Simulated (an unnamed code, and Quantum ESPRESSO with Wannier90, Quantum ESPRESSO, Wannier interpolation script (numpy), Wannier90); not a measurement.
**Zr: Hall conductivities by two programs**

Aim: run one cell of Zr through two programs and see how far the Hall conductivities agree.

Program: unnamed code, and Quantum ESPRESSO with Wannier90. Level of theory: PBE, plane waves, spinors with spin–orbit coupling; Wannier interpolation. Results are calculated unless marked as measured.

### 1. Set-up

The structure is hexagonal, space group P6_3/mmc (No. 194). Conventional cell: a = 3.232 Å, b = 3.232 Å, c = 5.147 Å, α = 90.00°, β = 90.00°, γ = 120.00°. Zr has 12 Zr at 3.18 to 3.23 Å nearest.

Structure file:

```cif
data_structure
_symmetry_space_group_name_H-M 'P6_3/mmc'
_symmetry_Int_Tables_number 194
_cell_length_a 3.2320
_cell_length_b 3.2320
_cell_length_c 5.1470
_cell_angle_alpha 90.000
_cell_angle_beta 90.000
_cell_angle_gamma 120.000
_cell_volume 46.56
loop_
_atom_site_label
_atom_site_type_symbol
_atom_site_symmetry_multiplicity
_atom_site_Wyckoff_symbol
_atom_site_fract_x
_atom_site_fract_y
_atom_site_fract_z
_atom_site_occupancy
Zr1 Zr 2 c 0.33333 0.66667 0.25000 1
```

The cell is taken from the Crystallography Open Database. 

### 2. The state with spin–orbit coupling, the unnamed code

A spin Hall current needs spin–orbit coupling here, so the states are spinors from the start. The run fixes the density and the energy scale for the windows of the Wannier step. A path through the zone is solved too, as a test for the model.

input.yaml

```yaml
crystal:
  lattice:
    - [3.232, 0.0, 0.0]
    - [-1.616, 2.798994105, 0.0]
    - [0.0, 0.0, 5.147]
  atoms:
    - { symbol: Zr, position: [0.3333333333, 0.6666666667, 0.25] }
    - { symbol: Zr, position: [0.6666666667, 0.3333333333, 0.75] }
kpoints:
  mp_grid: { grid: [8, 8, 4] }
  band_path:
    path:
      - [0.0, 0.0, 0.0]
      - [0.5, 0.0, 0.0]
      - [0.3333333333, 0.3333333333, 0.0]
      - [0.0, 0.0, 0.0]
      - [0.0, 0.0, 0.5]
      - [0.5, 0.0, 0.5]
    npoints: 15
scf:
  occupations: { method: fermi_dirac, width: 0.05 }
  n_extra_bands: 30
  max_iter: 120
hamiltonian:
  xc: pbe
magnetization:
  noncollinear: true
  spin_orbit: true
output:
  write_bands: true
  eigenvalues: true
checkpoint:
  write: ck
```

Started as:

```bash
$ dft run input.yaml --threads 2 --pin off --max-ram 6144MiB --backend cpu --events-out ev --progress --plain --runs-dir out
```

Numbers of over 12 decimals in the logs are rounded to 6 here.

The log of the run:

```text
scf.n_extra_bands = 30 over 24 filled bands (N_el = 24.0): the run solves 54 bands
Engine: dft, x86_64-unknown-linux-gnu
Pseudopotentials: kind: paw_fr
Pseudopotential: Zr, paw_fr, valence charge 12, recommended cutoff 420 eV (normal), Zr.paw#standard-fr
Functional definition: PBE
  parameter kappa = 0.804
  parameter beta = 0.066725
  exchange = pbe_x(kappa = kappa, mu = beta*pi^2/3)
[...]
k-point 0: bands = [... 20 lower, 14.8146, 14.8146, 14.9140, 14.9140, 15.0136, 15.0136, 15.1734, 15.1734, ... 26 higher]
  k-point 1: bands = [... 20 lower, 14.4230, 14.4230, 14.6367, 14.6367, 14.6543, 14.6543, 14.7374, 14.7374, ... 26 higher]
  k-point 2: bands = [... 20 lower, 14.0478, 14.0478, 14.0478, 14.0478, 14.7316, 14.7316, 14.7316, 14.7316, ... 26 higher]
  k-point 29: bands = [... 20 lower, 13.1330, 13.1330, 13.1718, 13.1718, 13.9256, 13.9256, 13.9681, 13.9681, ... 26 higher]
[key lines of the parts left out:]
SCF converged after 7 iterations
Magnetization: |M| = 0.0000 μB,  M = (+0.0000, +0.0000, +0.0000) μB
Free energy (F): -8369.396795 eV
Fermi energy:    14.043994 eV
```

Run time: 23 s. Hardware: 2 threads of Intel Xeon at 2.70GHz, shared host; peak memory 0.5 GiB; 35 s of CPU time.

This step gave:

- Fermi energy: 14.04 eV

The run, held to time reversal, converged; its Fermi energy lies at 14.04 eV on this program's zero.

### 3. Wannier functions

The dense sums are done on a tight-binding model made from this coarse mesh. The frozen window covers the Fermi energy, where the model has to be best; the outer window reaches high to give the trial orbitals states to project on.

Trial orbitals: Zr 5s, Zr 5p and Zr 4d (36 spinor functions). The windows are counted from the Fermi energy of the run before: outer to 30.5 eV above it, frozen to 3.0 eV.

input.yaml, the sections that differ from step 2:

```yaml
kpoints:
  mp_grid: { grid: [8, 8, 4] }
checkpoint:
  read: ck
output:
  wannier:
    kmesh: [5, 5, 3]
    projections:
      - { species: Zr, l: s, shell: 5 }
      - { species: Zr, l: p, shell: 5 }
      - { species: Zr, l: d, shell: 4 }
    seedname: w
    disentanglement:
      window: [8.21, 44.56]
      frozen_window: [8.21, 17.04]
      conv_tol: 1.0e-07
      mix: 0.5
    minimise: true
    conv_tol: 1.0e-05
    max_iter: 1500
    write_tb: true
# crystal, scf, hamiltonian, magnetization: as in step 2
```

The log of the run:

```text
Zr: the file doesn't list 5p, so it is added from the neutral free atom; the dataset's partial waves leave at most 3.6e-4 of an orbital's norm unspanned inside its sphere
[...]
Crystal: 2 atoms, lattice volume = 46.562 Å³
Basis set: ecut = 420 eV, 929 PW (Γ)
Bands: 54, of which v1, the nominal top of the filled ones, is band 24 counted from 1 (23 counted from 0)
[...]
WARN: <dir> 992 periodic images of 816 elements of H(R) lie 4.88e-4 to 1.95e-3 Å beyond their element's nearest image, near the 9.77e-4 Å window within which an element is shared among its images; whether they share it moves the interpolated H(k) by 1.5e-2 eV (Frobenius norm, root mean square over the Brillouin zone); at the model's own mesh points H(k) does not change
[key lines of the parts left out:]
SCF converged after 3 iterations
Magnetization: |M| = 0.0000 μB,  M = (+0.0000, +0.0000, +0.0000) μB
Free energy (F): -8369.396795 eV
Fermi energy:    14.043999 eV
```

It took 77 s on 2 threads; peak memory 0.89 GiB.

This step gave:

- gauge-invariant spread: 42.65 Å²
- total spread: 50.82 Å²
- line searches of the spread: 37
- subspace iterations: 103
- mean miss of frozen states between mesh points: 0.006263 eV

### 4. Interpolation on dense meshes

The spin Berry curvature peaks sharply where spin–orbit coupling splits states near the Fermi energy, so the sum is repeated on finer meshes, and a temperature smooths the occupation step.

A script picks the subspace from the projections, lowers the spread by a short descent, and takes spin and orbital operators from the orthonormalised projections. Pairs of states closer than 0.02 eV are damped in the spin and orbital sums (the key broadening serves the optics alone). Meshes are rounded to multiples of the Wannier mesh, and the results are averaged over the point group, which imposes its zeros and equalities. The tops of the windows are set anew from the energies on the Wannier mesh. 

berry.in

```
seed = w
model = projections
fermi_energy = 14.04399
temperature = 100
threads = 2
electrons = 8
meshes = 25 25 15  60 60 36  85 85 51
reduce_mesh = true
outer_window = 8.21 44.17
frozen_window = 8.21 17.04
subspace_iterations = 15
spread_steps = 150
start = atomic
broadening = 0.1
bands_file = bands.tsv
path = 0 0 0  0.5 -0 0  0.33333333 0.33333333 0  0 0 0  0 0 0.5  0.5 -0 0.5
check_window = 1.5
```

Started as:

```bash
$ python berry.py berry.in
```

The log of the run:

```text
Wannier interpolation of Berry-phase quantities

 bands 86, functions 36, k-points 75 (5 5 3), neighbours 8
 states in the outer window: 64 to 68; frozen: 14 to 20
 subspace: Omega_I = 43.8361 A^2 after 15 iterations; least singular value of the projections 5.59e-02; spread descent 150 steps; share on the trial orbitals 0.9884
 total spread 57.6703 A^2
   n      centre (A)                     spread (A^2)
   1    0.1996    2.4679    1.3532     1.5972
   2   -0.1922    2.4736    1.3681     1.6036
   3    1.8090    0.3258    3.9417     1.6048
   4    1.4243    0.3263    3.9460     1.6031
   5    0.0904    2.1750    0.6073     1.7047
   6   -0.2254    2.1755    0.6357     1.6800
[...]
sums are averaged over 48 operations of the point group (24 with time reversal)
 Fermi level of the model for 8 electrons at 100 K: 14.0302 eV (-14 meV from the typed one)

 bands on the path within 1.5 eV of the Fermi level: miss against the run's own, r.m.s. 19.9 meV, largest 154 meV (1412 levels)
 model ready after 48 s

 anomalous Hall conductivity at the Fermi level (S/cm)
   mesh            T = 0: yz          zx          xy    |  T: yz          zx          xy       seconds   points summed
   25   25   15          0.0         0.0         0.0  |         0.0         0.0         0.0      32.1      9375
   60   60   36          0.0         0.0         0.0  |         0.0         0.0         0.0      38.3      9975
   85   85   51          0.0         0.0         0.0  |         0.0         0.0         0.0      77.5     22275
 mesh 25 25 15: spin Hall z:xy x:yz y:zx    -283.6     -33.3     -17.1; orbital    2547.5    5488.0    4272.9; Nernst   0.000   0.000   0.000
 mesh 60 60 36: spin Hall z:xy x:yz y:zx    -369.5     -11.0     -17.6; orbital    2611.2    5533.9    4302.8; Nernst   0.000   0.000   0.000
 mesh 85 85 51: spin Hall z:xy x:yz y:zx    -369.8      13.4     -23.4; orbital    2605.5    5491.8    4303.9; Nernst   0.000   0.000   0.000
 largest part removed by the averaging on the shifted mesh 25 25 15 (noise of model and mesh): ahc 56, shc 12, ohc 185

 at the Fermi level, T = 100 K: states below 7.999, density of states 2.011 /eV a cell
[...]
plasma energies xx yy zz (eV):    3.976    3.976    4.150
[...]
spin Hall conductivity ((hbar/e) S/cm); rows current, columns field
   x         0.0        0.0        0.0
             0.0        0.0       13.4
             0.0       23.4        0.0
   y         0.0        0.0      -13.4
             0.0        0.0        0.0
           -23.4        0.0        0.0
   z         0.0     -369.8        0.0
           369.8        0.0        0.0
             0.0        0.0        0.0
 orbital (atom-centred) Hall conductivity ((hbar/e) S/cm); rows current, columns field
   x         0.0        0.0        0.0
             0.0        0.0     5491.8
             0.0    -4303.9        0.0
   y         0.0        0.0    -5491.8
             0.0        0.0        0.0
          4303.9        0.0        0.0
   z         0.0     2605.5        0.0
         -2605.5        0.0        0.0
             0.0        0.0        0.0
[...]
done after 196 s
```

The job ended after 3.3 min (2 threads; peak memory 0.45 GiB).

The model follows the run's bands within 1.5 eV of the Fermi energy to 20 meV r.m.s. and 154 meV at worst, inside the 50 and 400 meV that were set as limits.

On the meshes from coarse to fine the spin Hall component z:xy at 100 K reads -284, -370 and -370 (hbar/e) S/cm. The last step changes it by under 1 %.

T = 100 K, mesh [85, 85, 51]. The spin Hall conductivity by shift of the Fermi energy, zero at the neutral filling; values in (hbar/e) S/cm:

| shift of the Fermi energy (eV) | z:xy | x:yz | y:zx |
| --- | --- | --- | --- |
| -1.50 | 346 | 311 | 330 |
| -1.35 | 387 | 192 | 199 |
| -1.20 | 224 | 445 | 450 |
| -1.05 | 212 | 121 | 124 |
| -0.95 | 173 | 70.3 | 67.7 |
| -0.80 | 198 | 41 | 27.7 |
| -0.65 | 72.4 | 18.2 | 4.5 |
| -0.50 | -35 | 8.3 | 17.9 |
| -0.35 | -29.1 | 189 | 183 |
| -0.20 | -68.7 | 38.5 | 6.2 |
| -0.05 | -350 | 26.6 | -15.5 |
| 0.00 | -370 | 13.4 | -23.4 |
| 0.05 | -286 | -34.8 | -24 |
| 0.20 | 336 | -130 | -2.3 |
| 0.35 | 29.9 | -160 | -113 |
| 0.50 | -96.2 | -187 | -177 |
| 0.65 | -478 | -320 | -382 |
| 0.80 | -649 | -620 | -667 |
| 0.95 | -299 | -551 | -562 |
| 1.05 | -252 | -451 | -462 |
| 1.20 | -330 | -295 | -280 |
| 1.35 | -213 | -238 | -340 |
| 1.50 | -356 | -268 | -336 |

### 5. SCF on spinors, Quantum ESPRESSO

The second program starts from the same cell.

scf.in

```
&control
  calculation = 'scf', prefix = 'w', outdir = './tmp', pseudo_dir = './pseudo'
/
&system
  ibrav = 0, nat = 2, ntyp = 1
  ecutwfc = 56
  occupations = 'smearing', smearing = 'fd', degauss = 0.003675
  nbnd = 55
  noncolin = .true., lspinorb = .true.
/
&electrons
  conv_thr = 1e-09, mixing_beta = 0.4, mixing_mode = 'plain', electron_maxstep = 100
/
CELL_PARAMETERS angstrom
 3.23200000 0.00000000 0.00000000
 -1.61600000 2.79899410 0.00000000
 0.00000000 0.00000000 5.14700000
ATOMIC_SPECIES
 Zr 1.0 Zr.upf
ATOMIC_POSITIONS crystal
 Zr 0.33333333 0.66666667 0.25000000
 Zr 0.66666667 0.33333333 0.75000000
K_POINTS automatic
 8 8 4 0 0 0
```

Started as:

```bash
$ OMP_NUM_THREADS=1 mpirun -n 2 pw.x -nk 2 -in scf.in > scf.out
```

The log of the run:

```text
[excerpt: banner, timings and solver notes left out]
Program PWSCF v.7.5 starts
     bravais-lattice index     =            0
     lattice parameter (alat)  =       6.1076  a.u.
     unit-cell volume          =     314.2130 (a.u.)^3
     number of atoms/cell      =            2
     number of atomic types    =            1
     number of electrons       =        24.00
     number of Kohn-Sham states=           55
[...]
Called by electrons:
     Called by c_bands:
     Called by *egterg:
     Called by h_psi:
     General routines
     Parallel routines
=------------------------------------------------------------------------------=
   JOB DONE.
=------------------------------------------------------------------------------=
=------------------------------------------------------------------------------=
   JOB DONE.
=------------------------------------------------------------------------------=
[key lines of the parts left out:]
!    total energy              =    -202.48186088 Ry
the Fermi energy is    14.1636 ev
convergence has been achieved in   8 iterations
```

This step gave:

| Item | Value |
| --- | --- |
| Fermi energy | 14.16 eV |

The run, held to time reversal, converged; its Fermi energy lies at 14.16 eV on this program's zero.

### 6. States on the Wannier mesh

This interface needs every point of a uniform mesh, without symmetry, and many empty states for the outer window.

nscf.in

```
&control
  calculation = 'nscf', prefix = 'w', outdir = './tmp', pseudo_dir = './pseudo', verbosity = 'low'
/
&system
  ibrav = 0, nat = 2, ntyp = 1
  ecutwfc = 56
  occupations = 'smearing', smearing = 'fd', degauss = 0.003675
  nbnd = 90
  noncolin = .true., lspinorb = .true.
  nosym = .true., noinv = .true.
/
&electrons
  conv_thr = 1e-09, mixing_beta = 0.4, mixing_mode = 'plain', electron_maxstep = 100, diago_full_acc = .true.
/
CELL_PARAMETERS angstrom
 3.23200000 0.00000000 0.00000000
 -1.61600000 2.79899410 0.00000000
 0.00000000 0.00000000 5.14700000
ATOMIC_SPECIES
 Zr 1.0 Zr.upf
ATOMIC_POSITIONS crystal
 Zr 0.33333333 0.66666667 0.25000000
 Zr 0.66666667 0.33333333 0.75000000
K_POINTS crystal
75
 0.0000000000 0.0000000000 0.0000000000 0.01333333
 0.0000000000 0.0000000000 0.3333333333 0.01333333
 0.0000000000 0.0000000000 0.6666666667 0.01333333
 ... (the rest of the uniform mesh)
```

Started as:

```bash
$ OMP_NUM_THREADS=1 mpirun -n 2 pw.x -nk 2 -in nscf.in > nscf.out
```

The log of the run:

```text
[excerpt: banner, timings and solver notes left out]
[banner, memory and clock lines left out]
     bravais-lattice index     =            0
     lattice parameter (alat)  =       6.1076  a.u.
     unit-cell volume          =     314.2130 (a.u.)^3
     number of atoms/cell      =            2
     number of atomic types    =            1
     number of electrons       =        24.00
     number of Kohn-Sham states=           90
     kinetic-energy cutoff     =      56.0000  Ry
     charge density cutoff     =     224.0000  Ry
[...]
33.1002  33.1002  33.6820  33.6820  35.5314  35.5314  35.6476  35.6476
    36.9458  36.9458  37.2815  37.2815  39.2968  39.2968  40.0747  40.0747
    40.2265  40.2265  42.2972  42.2972  42.5284  42.5284  42.8324  42.8324
    44.0706  44.0706  45.5930  45.5930  47.5917  47.5917  47.6210  47.6210
    48.4954  48.4954
     the Fermi energy is    13.9955 ev
     (compare with:    14.1636 eV, computed in scf)
     XML data file, pseudopotentials, collected wavefunctions
```

### 7. Overlaps, projections and spin matrices

Overlaps between neighbouring points give spreads and the position operator; the spin matrices serve the spin current.

pw2wan.in

```
&inputpp
  outdir = './tmp', prefix = 'w', seedname = 'w'
  write_mmn = .true., write_amn = .true., write_spn = .true., spn_formatted = .true.
/
```

Started as:

```bash
$ OMP_NUM_THREADS=1 mpirun -n 2 pw2wannier90.x -in pw2wan.in > pw2wannier90.out
```

The log of the run:

```text
[excerpt: banner, timings and solver notes left out]
[banner, memory and clock lines left out]
     Reading nscf_save data
     ./tmp/w.save/
     IMPORTANT: XC functional enforced from input :
     Exchange-correlation= PBE
                           (   1   4   3   4   0   0   0)
     Any further DFT definition will be discarded
     Please, verify this is what you really want
     Reading collected, re-writing distributed wavefunctions
      Spin CASE ( non-collinear )
  Wannier mode is: standalone
  -----------------
  *** Reading nnkp
  -----------------
[...]
-0.000005    0.577353    0.398128  1  1  1    1.000000
[... cut ...]
  *** Compute  A projections
  Number of local k points =       75
  AMN calculated
  ---------------
  *** Compute  M
  ---------------
  Number of local k points =       75
  MMN calculated
  ------------------
  *** Compute  Spin
  ------------------
  Number of local k points =       75
  SPIN calculated
  *** Orbital terms are not computed
  *** SHC terms are not computed
  ----------------
  *** Write bands
  ----------------
  *** Plot info is not printed
  *** Parity info is not printed
  ------------
  *** Stop pp
  ------------
     Internal routines:
     Internal routines:
```

### 8. Wannier90

The subspace is chosen for smoothness across the zone with the frozen states kept; with no localisation steps the functions are the projections of the trial orbitals on that subspace.

w.win

```
num_wann = 36
num_bands = 74
exclude_bands = 1-16
dis_win_max = 47.29
dis_froz_max = 17.16
dis_num_iter = 100
dis_conv_tol = 1e-7
dis_mix_ratio = 0.8
num_iter = 0
conv_tol = 1e-6
conv_window = 4
num_print_cycles = 50
guiding_centres = true
spinors = true
spn_formatted = true
write_u_matrices = true
begin projections
f=0.333333,0.666667,0.250000:s;p;d
f=0.666667,0.333333,0.750000:s;p;d
end projections
begin unit_cell_cart
ang
 3.23200000 0.00000000 0.00000000
 -1.61600000 2.79899410 0.00000000
 0.00000000 0.00000000 5.14700000
end unit_cell_cart
begin atoms_frac
Zr 0.33333333 0.66666667 0.25000000
Zr 0.66666667 0.33333333 0.75000000
end atoms_frac
mp_grid = 5 5 3
begin kpoints
 0.0000000000 0.0000000000 0.0000000000
 0.0000000000 0.0000000000 0.3333333333
 0.0000000000 0.0000000000 0.6666666667
 ... (the rest of the uniform mesh)
end kpoints
```

Started as:

```bash
$ OMP_NUM_THREADS=1 mpirun -n 2 wannier90.x w > wannier90.out
```

The log of the run:

```text
[excerpt: banners, tables of k-points and intermediate centres left out]
                                    SYSTEM
                                    ------
                              Lattice Vectors (Ang)
                    a_1     3.232000   0.000000   0.000000
                    a_2    -1.616000   2.798994   0.000000
                    a_3     0.000000   0.000000   5.147000
                   Unit Cell Volume:      46.56156  (Ang^3)
                        Reciprocal-Space Vectors (Ang^-1)
                    b_1     1.944055   1.122401  -0.000000
[...]
 All done: wannier90 exiting
```

Wannier90's subspace iteration was stopped at its cap, which is common practice; the check of the interpolation is the first test of the model.

Numbers from this step:

| Property | Result |
| --- | --- |
| gauge-invariant spread | 41.68 Å² |
| diagonal spread | 0.04437 Å² |
| off-diagonal spread | 27.91 Å² |
| total spread | 69.63 Å² |

Interpolated by postw90 (geninterp) along a path through the zone, the model misses the run's bands near the Fermi energy by 26 meV r.m.s. (98 meV at most).

(Part 1 of 2 ends here.)

[Logs and program files are shortened in this print: banners, set-up blocks, solver, clock and traceback lines can be left out without a mark of their own.]

[Logs are printed without paths, hosts, clocks, repeated set-up lines and the standing remarks that a program may print on its own settings, such as how far it seeks lower states.]

[Hosts, paths, dates, database ids (printed as entryN), source tags and the programs' standing remarks are cut or masked in the printed files.]

[Where a cell is said to come from a database of computed structures, the database is the Materials Project.]

[Lattice constants of own cells that a recipe calls measured were typed without a cited source.]
